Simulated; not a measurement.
# The (110) face of bcc Ba (4-atom slab): surface electronic structure, part 2 of 2

Wanted: the bands by layer, the work function or ionisation potential, and valence spectra of the (110) face of bcc Ba (4-atom slab). Spin–orbit coupling is left out of the bands unless a step names it.

DFT, PBEsol, plane-wave PAW, default files, scalar-relativistic.

So far, work function, upper face (eV): step 2 (relaxing the atoms) 2.43.

**3. Layer-resolved bands, DOS and potential (continued)**

A(k,E), middle over k along the path and E. Zero: Fermi level.

Ten even steps from '_' (0.00 eV⁻¹) to '@' (2.26 eV⁻¹), each cell a mean:
```
--..____..::--++--..____......::==----::::..::::++==::..__..
......::::--++****--..__..____--....::::::..::==****==..____
......::==****==++%%%%####****======------++****==++**%%%%##
++**##@@@@++--::::==**####%%##==::::==##@@@@**--::::--++####
..--##**::..______..........::==----====::::..________......
**##++--::..______..........::==++******--::..________......
--::__::..........::::==++++==::..::::..::::::::....::::::++
________::..::::::..::::____..::::..______::..::::::::..::..
__________..__........______________________..__....__::____
__________....__....________________________....____::______
____________::::::____________________________..::::..______
____________________________________________________________
____________________________________________________________
____________________________________________________________
____________________________________________________________
____________________________________________________________
____________________________________________________________
____________________________________________________________
____________________________________________________________
____________________________________________________________
____________________________________________________________
____________________________________________________________
```
Columns: k along the path (Å⁻¹) from 0 to 4.72 (not evenly spaced); rows upwards: E (eV) from -7.7 to 2.13.

Peaks of A(k,E) at the labelled points: for each region the eleven nearest the zero at most, each over 6 % of that point's highest, and the highest may be left out; weight and spread sum the levels within three half widths or 0.3 eV, so near peaks share levels. Peaks of the spectral function, the first 40 of 114 rows:

| point | weight on | E (eV) | A (1/eV) | weight near the peak | rms spread of levels (eV) |
| --- | --- | --- | --- | --- | --- |
| (½,0) | total | -0.76 | 4.375 | 2 | 0.123 |
| (½,0) | total | -0.4 | 9.922 | 4 | 0.074 |
| (½,0) | total | -0.1 | 4.616 | 3 | 0.134 |
| (½,0) | total | 0.6 | 4.456 | 2 | 0.086 |
| (½,0) | total | 0.76 | 4.489 | 2 | 0.086 |
| (½,0) | total | 1.36 | 5.819 | 3 | 0.117 |
| (½,0) | total | 1.52 | 4.998 | 3 | 0.117 |
| (½,0) | total | 1.98 | 6.984 | 2 | 0.009 |
| (½,0) | top | -0.76 | 0.985 | 0.579 | 0.118 |
| (½,0) | top | -0.4 | 2.134 | 0.977 | 0.086 |
| (½,0) | top | -0.1 | 1.325 | 0.744 | 0.133 |
| (½,0) | top | 0.6 | 0.977 | 0.392 | 0.085 |
| (½,0) | top | 0.74 | 0.889 | 0.392 | 0.085 |
| (½,0) | top | 1.36 | 2.222 | 1.131 | 0.113 |
| (½,0) | top | 1.52 | 1.852 | 1.131 | 0.113 |
| (½,0) | top | 1.98 | 2.112 | 0.601 | 0.009 |
| (½,0) | middle | -0.78 | 1.177 | 0.411 | 0.112 |
| (½,0) | middle | -0.42 | 2.563 | 0.933 | 0.058 |
| (½,0) | middle | 0.6 | 1.684 | 0.762 | 0.085 |
| (½,0) | middle | 0.74 | 1.515 | 0.762 | 0.085 |
| (½,0) | middle | 1.28 | 0.464 | 0.22 | 0.13 |
| (½,0) | middle | 1.54 | 0.536 | 0.22 | 0.13 |
| (½,0) | middle | 1.98 | 1.624 | 0.473 | 0.009 |
| Γ | total | -2.6 | 3.393 | 1 | 0 |
| Γ | total | -2.16 | 3.467 | 1 | 0 |
| Γ | total | -1.5 | 3.464 | 1 | 0 |
| Γ | total | -1.02 | 3.437 | 1 | 0 |
| Γ | total | 0.44 | 7.388 | 3 | 0.101 |
| Γ | total | 0.66 | 5.799 | 4 | 0.15 |
| Γ | total | 0.76 | 5.459 | 2 | 0.069 |
| Γ | total | 1.28 | 6.113 | 3 | 0.122 |
| Γ | total | 1.46 | 5.435 | 4 | 0.208 |
| Γ | total | 1.82 | 8.359 | 3 | 0.056 |
| Γ | top | -2.6 | 0.657 | 0.183 | 0 |
| Γ | top | -2.16 | 1.259 | 0.375 | 0 |
| Γ | top | -1.5 | 1.077 | 0.318 | 0 |
| Γ | top | -1.02 | 0.514 | 0.137 | 0 |
| Γ | top | 0.44 | 3.04 | 1.118 | 0.089 |
| Γ | top | 0.66 | 1.786 | 1.509 | 0.154 |
| Γ | top | 0.78 | 1.854 | 0.639 | 0.067 |

The DOS has structure finer than the step of the table below, so its rows give means over 2 eV, whole bins alone (the curve runs from -30.0 to 1.93 eV). Peaks (eV: height): total -29.2: 13.6, -14.4: 30.0, -13.9: 29.6, 0.5: 16.3; Ba 5d* 0.5: 15.6; Ba 6s -0.8: 4.08; Ba 6p -0.9: 0.0933; Ba 5p -14.4: 29.8, -13.9: 29.4.

* holds the states left over by the projection beside any projected weight of its own. Table of DOS by E, zero at the Fermi level; means over each step; values in states/eV/cell:

| E (eV) | total | Ba 5d* | Ba 6s | Ba 6p | Ba 5p | Ba 5s |
| --- | --- | --- | --- | --- | --- | --- |
| -28 | 2.26 | 0 | 0.0302 | 0 | 1.6e-4 | 2.23 |
| -26 | 0 | 0 | 0 | 0 | 0 | 0 |
| -24 | 0 | 0 | 0 | 0 | 0 | 0 |
| -22 | 0 | 0 | 0 | 0 | 0 | 0 |
| -20 | 0 | 0 | 0 | 0 | 0 | 0 |
| -18 | 0 | 0 | 0 | 0 | 0 | 0 |
| -16 | 0 | 0 | 0 | 0 | 0 | 0 |
| -14 | 12.0 | 0 | 0.0745 | 0 | 11.9 | 0 |
| -12 | 0 | 0 | 0 | 0 | 0 | 0 |
| -10 | 0 | 0 | 0 | 0 | 0 | 0 |
| -8 | 0 | 0 | 0 | 0 | 0 | 0 |
| -6 | 0 | 0 | 0 | 0 | 0 | 0 |
| -4 | 0 | 0 | 0 | 0 | 0 | 0 |
| -2 | 1.08 | 0.0484 | 1.00 | 0.0291 | 0 | 0 |
| 0 | 8.48 | 6.40 | 2.05 | 0.0390 | 0 | 0 |

Simulated valence spectra by photon energy, shown to 13 eV, since a deeper line would dwarf them at some energies; the 100 % can be that line's tail at the edge; this run's widths, added to any smearing of the DOS itself: Gaussian 0.3 eV, Lorentzian 0.1 eV. The intensity by binding energy, zero at the Fermi level; values in % of the maximum within 13 eV:

| binding energy (eV) | 21.2 eV | 40.8 eV | 60 eV | 1486.7 eV | 5950 eV |
| --- | --- | --- | --- | --- | --- |
| -1.0 | 0.776 | 0.857 | 0.874 | 0.996 | 1.16 |
| -0.5 | 2.60 | 2.68 | 2.69 | 2.80 | 2.85 |
| 0.0 | 58.9 | 58.2 | 56.7 | 55.0 | 46.7 |
| 0.5 | 69.3 | 71.8 | 77.0 | 82.0 | 96.7 |
| 1.0 | 17.2 | 20.7 | 28.0 | 35.8 | 61.5 |
| 1.5 | 3.71 | 6.09 | 10.9 | 15.4 | 31.7 |
| 2.0 | 1.26 | 2.81 | 5.83 | 8.89 | 19.5 |
| 2.5 | 0.491 | 1.09 | 2.12 | 3.72 | 8.18 |
| 3.0 | 0.208 | 0.386 | 0.473 | 0.782 | 1.39 |
| 3.5 | 0.138 | 0.293 | 0.304 | 0.536 | 0.879 |
| 4.0 | 0.100 | 0.261 | 0.252 | 0.484 | 0.785 |
| 4.5 | 0.0766 | 0.249 | 0.228 | 0.473 | 0.767 |
| 5.0 | 0.0605 | 0.249 | 0.219 | 0.483 | 0.786 |
| 5.5 | 0.0491 | 0.258 | 0.219 | 0.510 | 0.832 |
| 6.0 | 0.0406 | 0.275 | 0.227 | 0.550 | 0.900 |
| 6.5 | 0.0342 | 0.298 | 0.241 | 0.605 | 0.992 |
| 7.0 | 0.0291 | 0.330 | 0.263 | 0.677 | 1.11 |
| 7.5 | 0.0251 | 0.372 | 0.292 | 0.769 | 1.26 |
| 8.0 | 0.0219 | 0.427 | 0.331 | 0.887 | 1.46 |
| 8.5 | 0.0193 | 0.498 | 0.383 | 1.04 | 1.71 |
| 9.0 | 0.0171 | 0.593 | 0.451 | 1.24 | 2.04 |
| 9.5 | 0.0153 | 0.720 | 0.545 | 1.52 | 2.49 |
| 10.0 | 0.0137 | 0.898 | 0.676 | 1.90 | 3.12 |
| 10.5 | 0.0124 | 1.16 | 0.865 | 2.47 | 4.04 |
| 11.0 | 0.0112 | 1.55 | 1.15 | 3.33 | 5.46 |
| 11.5 | - | 2.19 | 1.62 | 4.77 | 7.83 |
| 12.0 | - | 3.34 | 2.48 | 7.46 | 12.2 |
| 12.5 | - | 5.81 | 4.29 | 13.5 | 22.2 |

Maxima picked by a test of local sharpness, so broad peaks and shoulders can be missing; peaks within 0.45 eV of a curve's cut are left out. Valence peaks, by row:

| photon energy (eV) | binding energy (eV) | height (% of the maximum within 13 eV) | main shell | its share (%) |
| --- | --- | --- | --- | --- |
| 21.2 | 0.25 | 100 | Ba 5d* | 98.99 |
| 40.8 | 29.15 | 35.56 | Ba 5s | 99.16 |
| 40.8 | 14.3 | 1270 | Ba 5p | 99.97 |
| 40.8 | 0.25 | 100 | Ba 5d* | 94.54 |
| 60 | 29.15 | 313.1 | Ba 5s | 99.81 |
| 60 | 14.3 | 935.1 | Ba 5p | 99.91 |
| 60 | 0.25 | 100 | Ba 5d* | 85.37 |
| 1487 | 29.1 | 814.6 | Ba 5s | 99.87 |
| 1487 | 28.8 | 758.1 | Ba 5s | 99.85 |
| 1487 | 14.2 | 1948 | Ba 5p | 99.93 |
| 1487 | 0.3 | 100 | Ba 5d* | 73.86 |
| 5950 | 29.1 | 1893 | Ba 5s | 99.88 |
| 5950 | 28.8 | 1851 | Ba 5s | 99.86 |
| 5950 | 14 | 3140 | Ba 5p | 99.9 |
| 5950 | 0.35 | 100 | Ba 6s | 64.68 |

From the Fermi level. Table of planar mean, electrostatic potential by z:

| z (Å) | planar mean, electrostatic potential (eV) |
| --- | --- |
| 0 | 2.44 |
| 1 | 2.44 |
| 2 | 2.44 |
| 3 | 2.43 |
| 4 | 2.42 |
| 5 | 2.34 |
| 6 | 1.88 |
| 7 | -0.475 |
| 8 | -8.03 |
| 9 | -3.16 |
| 10 | 1.15 |
| 11 | -5.53 |
| 12 | -6.34 |
| 13 | 1.13 |
| 14 | -0.532 |
| 15 | -8.02 |
| 16 | -1.98 |
| 17 | 0.959 |
| 18 | -6.53 |
| 19 | -5.83 |
| 20 | 0.872 |
| 21 | 2.14 |
| 22 | 2.39 |
| 23 | 2.43 |
| 24 | 2.44 |
| 25 | 2.44 |
| 26 | 2.44 |

Sums over each group's atoms; left-over states aren't shared out by site. Site centres, by row:

| group | element | shell | occupied states | centre of occupied part (eV) | centre up to the window's top (eV) |
| --- | --- | --- | --- | --- | --- |
| layer 1 | Ba | 5s | 1.978 | -29.14 | -29.14 |
| layer 1 | Ba | 6s | 1.397 | -1.644 | -1.235 |
| layer 1 | Ba | 5p | 5.966 | -14.29 | -14.29 |
| layer 1 | Ba | 6p | 0.02567 | -0.9906 | -0.7261 |
| layer 2 | Ba | 5s | 1.972 | -28.72 | -28.72 |
| layer 2 | Ba | 6s | 1.445 | -1.85 | -1.59 |
| layer 2 | Ba | 5p | 5.955 | -13.89 | -13.89 |
| layer 2 | Ba | 6p | 0.03551 | -1.05 | -0.8203 |
| layer 3 | Ba | 5s | 1.972 | -28.72 | -28.72 |
| layer 3 | Ba | 6s | 1.445 | -1.85 | -1.59 |
| layer 3 | Ba | 5p | 5.955 | -13.89 | -13.89 |
| layer 3 | Ba | 6p | 0.03551 | -1.05 | -0.8203 |
| other layers | Ba | 5s | 1.978 | -29.14 | -29.14 |
| other layers | Ba | 6s | 1.397 | -1.644 | -1.235 |
| other layers | Ba | 5p | 5.966 | -14.29 | -14.29 |
| other layers | Ba | 6p | 0.02567 | -0.9906 | -0.7261 |

Recipe: projected DOS times atomic cross section and asymmetry factor (linear light, 30° from the polarisation), occupied states only, Fermi edge at 300 K, a Lorentzian width of 0.1 eV growing by 0 eV per eV of binding energy, and a resolution of 0.3 eV. Each atom is damped by exp[−depth/(λ cos θ)], θ = 60° from the normal, λ from the universal curve. Curves are cut 10 eV under the photon energy, above any shell that the free atom's threshold puts out of reach, or at the lower edge of the window: 11.2 eV at 21.2 eV, 30 eV at 40.8 eV, 30 eV at 60 eV, 30 eV at 1486.7 eV and 30 eV at 5950 eV. A star in tables and legends marks shells that hold the states left over by the projection (6.0 % of the filled ones), a stand-in for orbitals that the files don't project on. Matrix elements of the solid and inelastic losses aren't modelled, nor non-dipole terms, which matter above 3 keV.

How the area divides among the shells (%):

| shell | 21.2 eV | 40.8 eV | 60 eV | 1486.7 eV | 5950 eV |
| --- | --- | --- | --- | --- | --- |
| Ba 5s | 0.0 | 2.1 | 19.7 | 25.9 | 34.2 |
| Ba 6s | 2.3 | 1.0 | 2.8 | 1.7 | 2.2 |
| Ba 5p | 0.0 | 90.1 | 70.8 | 70.2 | 63.0 |
| Ba 5d* | 97.5 | 6.9 | 6.6 | 2.2 | 0.6 |

Regions along c: top from 16.8 to 22.4 Å, middle from 11.6 to 15.0 Å. The middle region lies between layers and holds no atom.

States with weight above 0.08 nearest the zero at (½,0) of the zone, within the window kept, -2.6 to 2.2 eV (levels that the program groups as degenerate share a row):

| E (eV) | weight, total | weight, top | weight, middle |
| --- | --- | --- | --- |
| -0.78 | 1.00 | 0.20 | 0.29 |
| -0.53 | 1.00 | 0.38 | 0.12 |
| -0.43 | 1.00 | 0.17 | 0.36 |
| -0.40 | 1.00 | 0.13 | 0.29 |
| -0.33 | 1.00 | 0.30 | 0.16 |
| -0.08 | 1.00 | 0.31 | 0.07 |
| 0.59 | 1.00 | 0.22 | 0.42 |
| 0.76 | 1.00 | 0.17 | 0.34 |
| 1.26 | 1.00 | 0.33 | 0.08 |
| 1.38 | 1.00 | 0.43 | 0.04 |

States with weight above 0.08 nearest the zero at Γ of the zone, within the window kept, -2.6 to 2.2 eV (levels that the program groups as degenerate share a row):

| E (eV) | weight, total | weight, top | weight, middle |
| --- | --- | --- | --- |
| -1.50 | 1.00 | 0.32 | 0.27 |
| -1.02 | 1.00 | 0.14 | 0.29 |
| 0.44 | 1.00 | 0.43 | 0.02 |
| 0.45 | 1.00 | 0.44 | 0.01 |
| 0.66 | 1.00 | 0.25 | 0.21 |
| 0.80 | 1.00 | 0.39 | 0.06 |
| 1.18 | 1.00 | 0.12 | 0.38 |
| 1.29 | 1.00 | 0.25 | 0.29 |
| 1.48 | 1.00 | 0.25 | 0.26 |
| 1.73 | 1.00 | 0.12 | 0.31 |

States with weight above 0.08 nearest the zero at (0,½) of the zone, within the window kept, -2.6 to 2.2 eV (levels that the program groups as degenerate share a row):

| E (eV) | weight, total | weight, top | weight, middle |
| --- | --- | --- | --- |
| -0.80 | 2.00 | 0.36 | 0.67 |
| -0.53 | 2.00 | 0.67 | 0.20 |
| 0.48 | 2.00 | 0.74 | 0.37 |
| 0.69 | 2.00 | 0.38 | 0.52 |
| 0.87 | 2.00 | 0.39 | 0.53 |
| 1.11 | 2.00 | 0.61 | 0.46 |
| 2.09 | 2.00 | 0.76 | 0.13 |

States with weight above 0.08 nearest the zero at (½,½) of the zone, within the window kept, -2.6 to 2.2 eV (levels that the program groups as degenerate share a row):

| E (eV) | weight, total | weight, top | weight, middle |
| --- | --- | --- | --- |
| -0.80 | 2.00 | 0.36 | 0.67 |
| -0.53 | 2.00 | 0.67 | 0.20 |
| 0.48 | 2.00 | 0.74 | 0.37 |
| 0.69 | 2.00 | 0.38 | 0.52 |
| 0.87 | 2.00 | 0.39 | 0.53 |
| 1.11 | 2.00 | 0.61 | 0.46 |
| 2.09 | 2.00 | 0.76 | 0.13 |

The largest force component on a free atom is 0.014 eV/Å, so the atoms are at rest for these settings too. At the Fermi level the DOS is 5.25 states/eV a cell.

**4. Other settings: scf.n_extra_bands = 8**

This step: DFT, PBEsol, plane-wave PAW, default files, scalar-relativistic; changed: scf.n_extra_bands = 8.

Some settings are changed to see whether the read-outs move.

Contents of input.yaml:

```yaml
crystal:
  lattice:
    - [4.3413853492, 0.0, 0.0]
    - [-5.7885137989, 4.0930973602, 0.0]
    - [0.0, 0.0, 26.6341788823]
  atoms:
    - { symbol: Ba, position: [0.0, 0.0, 0.6921679669] }
    - { symbol: Ba, position: [0.0, 0.5, 0.566544689] }
    - { symbol: Ba, position: [0.0, 0.0, 0.433455311] }
    - { symbol: Ba, position: [0.0, 0.5, 0.3078320331] }
kpoints:
  mp_grid: { grid: [14, 14, 1] }
scf:
  occupations: { method: fermi_dirac, width: 0.05 }
  n_extra_bands: 8
hamiltonian:
  xc: pbesol
  pseudopotentials: { kind: paw }
output:
  forces: true
  write_potential: true
  volumetric_format: []
  dos:
    projected: true
    de: 0.05
    e_range: [-30, 12]
    method: { smearing: { sigma: 0.15, scheme: gaussian } }
```

Started as:

```sh
> dft run input.yaml --threads 4 --pin off --max-ram 10240MiB --backend cpu --events-out ev --progress --plain --runs-dir out
```

Numbers of over 12 decimals in the logs are rounded to 6 here.

The log of the run:

```text
[...]
Crystal: 4 atoms, lattice volume = 473.282 Å³
Basis set: ecut = 420 eV, 9283 PW (Γ), exchange–correlation on 60×96×360 points (8 copies of the dense FFT grid, shifted against one another)
Bands: 28, of which v1, the nominal top of the filled ones, is band 20 counted from 1 (19 counted from 0)
Symmetry: 8 space group operations
[...]
k-points: 57 of 196
[...]
SCF iter   1: F=—  HF=-23449.649731 eV  |F-HF|=—  |Δ(HF+E_count)|=         —  Δρ=1.33e-3  dr2=1.46e-2  ethr=1.77e-3  ⟨swp⟩=14.5  Hψ=12306  notcnv=0
[...]
SCF iter   7: F=-23449.651493 eV  HF=-23449.651493 eV  |F-HF|=5.93e-8  |Δ(HF+E_count)|=   4.51e-8  Δρ=1.68e-6  dr2=7.45e-8  ethr=2.50e-10  ⟨swp⟩=12.9  Hψ=12829  notcnv=0
SCF 1 converged in 7 iterations: F = -23449.651493 eV  dr2 = 7.45e-8
[...]
SCF converged after 7 iterations
Free energy (F): -23449.651493 eV
[...]
Internal energy: -23449.608466 eV  (E = F + TS)
E sigma→0 (E₀):  -23449.629980 eV
Entropy (-TS):   -0.043027 eV (-10.757 meV/atom)
Fermi energy:    2.002625 eV
[...]
--- Forces (eV/Å), atoms counted from 1 ---
  atom   1  Ba     0.00000000     0.00000000     0.01352245
  atom   2  Ba     0.00000000     0.00000000    -0.08334661
  atom   3  Ba     0.00000000     0.00000000     0.08334661
  atom   4  Ba     0.00000000     0.00000000    -0.01352245
  max |Σ_I F_I| component: 0.00e0 eV/Å
--- Band table (eV; the first three rows and the last of 57) ---
  k-point 0: bands = [... 16 lower, -0.6044, -0.1594, 0.4976, 0.9795, 2.4438, 2.4478, 2.6603, 2.7978, ... 4 higher]
  k-point 1: bands = [... 16 lower, -0.5327, -0.0911, 0.5633, 1.0506, 2.4579, 2.4602, 2.6618, 2.7911, ... 4 higher]
  k-point 2: bands = [... 16 lower, -0.3260, 0.1025, 0.7448, 1.2491, 2.4640, 2.4992, 2.6574, 2.7434, ... 4 higher]
  k-point 56: bands = [... 16 lower, 1.2227, 1.4693, 1.5701, 1.6078, 1.6736, 1.9187, 2.5939, 2.7657, ... 4 higher]
```

Run time: 11 s. Hardware: 4 threads of Intel Xeon Platinum 8488C (Sapphire Rapids), shared host; peak memory 1.2 GiB; 41 s of CPU time.

The two runs compared:

| quantity | this run | base run | difference |
| --- | --- | --- | --- |
| DOS at the Fermi level (states/eV/cell) | 5.2532 | 5.2531 | 1.0e-4 |

The work function move by 0.00 eV at most against the base run, and the converged energy is the same to the last digits.

**5. Summary of results**

| Quantity | Value |
| --- | --- |
| work function | 2.44 eV |

What this shows: The Fermi level of the (110) face of bcc Ba (4-atom slab) lies 2.44 eV below the vacuum. At 21.2 eV the valence spectrum has its highest listed peak within 10.8 eV at 0.2 eV (Ba 5d*). At 1486.7 eV the valence spectrum has its highest listed peak within 13 eV at 0.3 eV (Ba 5d*), and the deeper Ba 5p line at 14.2 eV is higher still (without the spin–orbit splitting that a measurement shows). The shell named is the one with most of the intensity, cross sections included, not always the one with most states there. In the main run, from 1486.7 eV towards hard X-rays the Ba 5s share grows by 8 points, as its cross section falls more slowly with photon energy than those of the shells it gains on. Small or evenly spaced maxima in the DOS and spectra can be ripples of the k-mesh or the slab's few quantum-well levels. Spin–orbit coupling is left out, which matters for the heavy atoms here. The slab's own atoms span 10.2 Å, so bulk bands appear as a few quantum-well levels, and states of the two faces can mix.

[Logs are printed without paths, hosts, clocks, repeated set-up lines and the standing remarks that a program may print on its own settings, such as how far it seeks lower states.]

[Hosts, paths, dates, database ids (printed as entryN), source tags and the programs' standing remarks are cut or masked in the printed files.]

[Maps of the electrostatic potential energy from the program leave out the sawtooth potential of an applied field or a dipole correction, so their vacuum need not be flat; work functions include it.]
